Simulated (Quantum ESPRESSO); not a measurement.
# NdMg3: parallel and opposed starts

Wanted: the moments of NdMg3 and the energy of each order that was tried.

Main program and level: Quantum ESPRESSO 7.5; PBE; plane waves with SSSP 1.3 efficiency PBE potentials, no spin-orbit coupling.

This is a report of a sequence of runs, with most program output left out.

## 1. The starting structure

Symmetry: Fm-3m, No. 225, cubic system. Conventional cell: a = 7.391 Å, b = 7.391 Å, c = 7.391 Å, α = 90.00°, β = 90.00°, γ = 90.00°. Nearest to Nd lie 8 Mg at 3.20 Å. Nearest to Mg lie 8 Mg at 3.20 Å. Nearest to Mg lie 4 Nd at 3.20 Å and 4 Mg at 3.20 Å. Farther neighbours are not listed.

The cell comes from the Crystallography Open Database.

## 2. Start 1: ferro +

The signs are those of the starting moments on the seeded atoms, the atoms that are given a moment.

Contents of pw.in:

```
&CONTROL
  calculation = 'scf'
  prefix = 'pwscf'
  outdir = './tmp'
  pseudo_dir = './pseudo'
  disk_io = 'nowf'
/
&SYSTEM
  ibrav = 0
  celldm(1) = 8
  nat = 4
  ntyp = 2
  ecutwfc = 50
  ecutrho = 400
  nbnd = 19
  occupations = 'smearing'
  smearing = 'fd'
  degauss = 0.00734986
  nspin = 2
  starting_magnetization(1) = 0.2143
  starting_magnetization(2) = 0
/
&ELECTRONS
  conv_thr = 8d-09
  electron_maxstep = 150
  mixing_beta = 0.3
/
ATOMIC_SPECIES
Nd    144.2420 Nd.paw.z_14.atompaw.wentzcovitch.v1.2.upf
Mg     24.3050 Mg.pbe-n-kjpaw_psl.0.3.0.UPF
CELL_PARAMETERS alat
   0.0000000000000    0.8729353616943    0.8729353616943
   0.8729353616943    0.0000000000000    0.8729353616943
   0.8729353616943    0.8729353616943    0.0000000000000
ATOMIC_POSITIONS crystal
Nd      0.0000000000    0.0000000000    0.0000000000
Mg      0.5000000000    0.5000000000    0.5000000000
Mg      0.2500000000    0.2500000000    0.2500000000
Mg      0.7500000000    0.7500000000    0.7500000000
K_POINTS automatic
6 6 6 0 0 0
```

Started as:

```bash
$ OMP_NUM_THREADS=1 mpirun -n 2 pw.x -nk 2 -in pw.in > pw.out
```

The job ended after 1.8 min (2 MPI ranks of Intel Xeon 6975P-C (Granite Rapids), shared host; peak memory 1.1 GiB; 3.5 min of CPU time).

Spin moment in the atom's sphere by atom:

```tsv
atom	spin moment in the atom's sphere (μB)
Nd1	3.39
Mg2	-0.02
Mg3	0.02
Mg4	0.02
```

Numbers from this step:

- smearing term TS: 0.4618 eV
- magnetization: 3.584 μB
- absolute magnetization: 3.636 μB
- final state: ferromagnetic

## 3. Run 2 (antiferro q=(0,1/2,1/2) +−)

This order needs a doubled cell of 8 atoms. The wavevector q is in fractions of the reciprocal vectors of the crystal's primitive cell, as the cells of these inputs are built from it; moments change sign between cells as cos(2π q·R).

Contents of pw.in:

```
&CONTROL
  calculation = 'scf'
  prefix = 'pwscf'
  outdir = './tmp'
  pseudo_dir = './pseudo'
  disk_io = 'nowf'
/
&SYSTEM
  ibrav = 0
  celldm(1) = 8
  nat = 8
  ntyp = 3
  ecutwfc = 50
  ecutrho = 400
  nbnd = 30
  occupations = 'smearing'
  smearing = 'fd'
  degauss = 0.00734986
  nspin = 2
  starting_magnetization(1) = 0.2143
  starting_magnetization(2) = -0.2143
  starting_magnetization(3) = 0
/
&ELECTRONS
  conv_thr = 1.6d-08
  electron_maxstep = 150
  mixing_beta = 0.3
/
ATOMIC_SPECIES
Nd1   144.2420 Nd.paw.z_14.atompaw.wentzcovitch.v1.2.upf
Nd2   144.2420 Nd.paw.z_14.atompaw.wentzcovitch.v1.2.upf
Mg     24.3050 Mg.pbe-n-kjpaw_psl.0.3.0.UPF
CELL_PARAMETERS alat
   0.0000000000000    0.8729353616943    0.8729353616943
   1.7458707233886    0.0000000000000    1.7458707233886
   1.7458707233886    0.8729353616943    0.8729353616943
ATOMIC_POSITIONS crystal
Nd1     0.0000000000    0.0000000000    0.0000000000
Nd2     0.0000000000    0.5000000000    0.0000000000
Mg      0.5000000000    0.0000000000    0.5000000000
Mg      0.5000000000    0.5000000000    0.5000000000
Mg      0.2500000000    0.0000000000    0.2500000000
Mg      0.2500000000    0.5000000000    0.2500000000
Mg      0.7500000000    0.0000000000    0.7500000000
Mg      0.7500000000    0.5000000000    0.7500000000
K_POINTS automatic
6 3 6 0 0 0
```

The job ended after 19 min (2 MPI ranks; peak memory 2.2 GiB).

Residual by cycle:

cycle, log10 residual and a bar from the least value:
```
        1        2.3 ##############################
        7        2.2 ##############################
       14        2.3 ##############################
       20        0.8 ########################
       27       -0.7 ##################
       33       -0.7 ##################
       40       -1.1 #################
       46       -3.4 ########
       53       -3.7 #######
       59       -3.7 #######
       66       -5.4 
       72       -5.4
```

The run was cut off at its time limit.

After 72 cycles the residual stands at 3.8e-6.

## 4. Run 3, typed as antiferro q=(0,0,1/2) +−

The cell is doubled to 8 atoms to hold this order.

Contents of pw.in:

```
&CONTROL
  calculation = 'scf'
  prefix = 'pwscf'
  outdir = './tmp'
  pseudo_dir = './pseudo'
  disk_io = 'nowf'
/
&SYSTEM
  ibrav = 0
  celldm(1) = 8
  nat = 8
  ntyp = 3
  ecutwfc = 50
  ecutrho = 400
  nbnd = 30
  occupations = 'smearing'
  smearing = 'fd'
  degauss = 0.00734986
  nspin = 2
  starting_magnetization(1) = 0.2143
  starting_magnetization(2) = -0.2143
  starting_magnetization(3) = 0
/
&ELECTRONS
  conv_thr = 1.6d-08
  electron_maxstep = 150
  mixing_beta = 0.3
/
ATOMIC_SPECIES
Nd1   144.2420 Nd.paw.z_14.atompaw.wentzcovitch.v1.2.upf
Nd2   144.2420 Nd.paw.z_14.atompaw.wentzcovitch.v1.2.upf
Mg     24.3050 Mg.pbe-n-kjpaw_psl.0.3.0.UPF
CELL_PARAMETERS alat
   0.0000000000000    0.8729353616943    0.8729353616943
   0.8729353616943    0.0000000000000    0.8729353616943
   1.7458707233886    1.7458707233886    0.0000000000000
ATOMIC_POSITIONS crystal
Nd1     0.0000000000    0.0000000000    0.0000000000
Nd2     0.0000000000    0.0000000000    0.5000000000
Mg      0.5000000000    0.5000000000    0.2500000000
Mg      0.5000000000    0.5000000000    0.7500000000
Mg      0.2500000000    0.2500000000    0.1250000000
Mg      0.2500000000    0.2500000000    0.6250000000
Mg      0.7500000000    0.7500000000    0.3750000000
Mg      0.7500000000    0.7500000000    0.8750000000
K_POINTS automatic
6 6 3 0 0 0
```

Wall time 18 min (2 MPI ranks); peak memory 2.1 GiB; 35 min of CPU time.

Spin moment in the atom's sphere by atom:

```tsv
atom	spin moment in the atom's sphere (μB)
Nd1	3.47
Nd2	-3.43
Mg3	0.00
Mg4	0.00
Mg5	0.01
Mg6	0.00
Mg7	0.00
Mg8	0.01
```

Numbers from this step:

```yaml
smearing_term_ts: 0.6717 eV
magnetization: 0.102 μB
absolute_magnetization: 7.78 μB
final_state: antiferromagnetic
```

## 5. Run 4, typed as no spin polarisation

Contents of pw.in:

```
&CONTROL
  calculation = 'scf'
  prefix = 'pwscf'
  outdir = './tmp'
  pseudo_dir = './pseudo'
  disk_io = 'nowf'
/
&SYSTEM
  ibrav = 0
  celldm(1) = 8
  nat = 4
  ntyp = 2
  ecutwfc = 50
  ecutrho = 400
  nbnd = 17
  occupations = 'smearing'
  smearing = 'fd'
  degauss = 0.00734986
/
&ELECTRONS
  conv_thr = 8d-09
  electron_maxstep = 150
  mixing_beta = 0.3
/
ATOMIC_SPECIES
Nd    144.2420 Nd.paw.z_14.atompaw.wentzcovitch.v1.2.upf
Mg     24.3050 Mg.pbe-n-kjpaw_psl.0.3.0.UPF
CELL_PARAMETERS alat
   0.0000000000000    0.8729353616943    0.8729353616943
   0.8729353616943    0.0000000000000    0.8729353616943
   0.8729353616943    0.8729353616943    0.0000000000000
ATOMIC_POSITIONS crystal
Nd      0.0000000000    0.0000000000    0.0000000000
Mg      0.5000000000    0.5000000000    0.5000000000
Mg      0.2500000000    0.2500000000    0.2500000000
Mg      0.7500000000    0.7500000000    0.7500000000
K_POINTS automatic
6 6 6 0 0 0
```

The job ended after 74 s (2 MPI ranks; peak memory 1.1 GiB; 2.5 min of CPU time).

Numbers from this step:

```yaml
smearing_term_ts: 0.6797 eV
final_state: non-magnetic (no spin polarisation)
```

## 6. An input with a fault

As a test, an input with a fault in it is run.

Contents of pw.in:

```
&CONTROL
  calculation = 'scf'
  prefix = 'pwscf'
  outdir = './tmp'
  pseudo_dir = './pseudo'
  disk_io = 'nowf'
/
&SYSTEM
  ibrav = 0
  nat = 4
  ntyp = 2
  ecutwfc = 50
  ecutrho = 400
  nbnd = 19
  occupations = 'smearing'
  smearing = 'fd'
  degauss = 0.00734986
  nspin = 2
  starting_magnetization(1) = 0.2143
  starting_magnetization(2) = 0
/
&ELECTRONS
  conv_thr = 8d-09
  electron_maxstep = 60
  mixing_beta = 0.3
/
ATOMIC_SPECIES
Nd    144.2420 missing.upf
Mg     24.3050 Mg.pbe-n-kjpaw_psl.0.3.0.UPF
CELL_PARAMETERS angstrom
   0.0000000000    3.6955000000    3.6955000000
   3.6955000000    0.0000000000    3.6955000000
   3.6955000000    3.6955000000    0.0000000000
ATOMIC_POSITIONS crystal
Nd      0.0000000000    0.0000000000    0.0000000000
Mg      0.5000000000    0.5000000000    0.5000000000
Mg      0.2500000000    0.2500000000    0.2500000000
Mg      0.7500000000    0.7500000000    0.7500000000
K_POINTS automatic
6 6 6 0 0 0
```

Run time: 0.69 s. Hardware: 2 MPI ranks; peak memory 0.05 GiB.

The program refused the input before any cycle.

The program's message: “readpp (1): file ./pseudo/missing.upf not found”

The fault put into the input: a potential file that isn't there.

## 7. Energies of the orders

An order is kept where moments of 0.15 μB or more survive with the typed signs; meshes match where a doubled cell samples the same k points as the first cell.

Orders:

```tsv
start	final state	typed order kept	energy over the lowest (meV a seeded atom)	largest site moment (μB)	net moment (μB a cell of the first run)	mesh matched	CPU time (s)
ferro +	ferromagnetic	yes	105.6	3.394	3.584	yes	212.9
antiferro q=(0,0,1/2) +-	antiferromagnetic	yes	0	3.466	0.05089	yes	2129
no spin polarisation	non-magnetic	-	1548	0	0	yes	147.7
```

## 8. Results

| Item | Value |
| --- | --- |
| lowest state found | antiferromagnetic (from antiferro q=(0,0,1/2) +-) |
| largest site moment | 3.47 μB |
| next state with moments | ferromagnetic, 106 meV a seeded atom higher |
| state without moments | 1548 meV a seeded atom higher |

Forming the moments gains more than four times the spread of the orders, as local moments do. The smearing terms TS of the orders run from 336 to 462 meV a seeded atom, so the differences would change at a smaller width: an order with a larger TS is lowered more by the smearing. The start antiferro q=(0,0,1/2) +- ends with a net moment, so its opposed moments are unequal and it may be another orbital state. This is the lowest of 3 collinear or spinless starts, no proof of the ground state. 1 further start did not converge. Open 4f shells have many stationary orbital fillings, so the state need not be the lowest, and spin-only moments miss the orbital part. Without a U the 4f states are treated as itinerant, which they seldom are. Energies are free energies at an electronic temperature of 1160 K, which lowers moments and differences where the moments are itinerant.

[Logs and program files are shortened in this print: banners, set-up blocks, solver, clock and traceback lines can be left out without a mark of their own.]

[Logs are printed without paths, hosts, clocks, repeated set-up lines and the standing remarks that a program may print on its own settings, such as how far it seeks lower states.]

[Hosts, paths, dates, database ids (printed as entryN), source tags and the programs' standing remarks are cut or masked in the printed files.]

[Where a cell is said to come from a database of computed structures, the database is the Materials Project.]
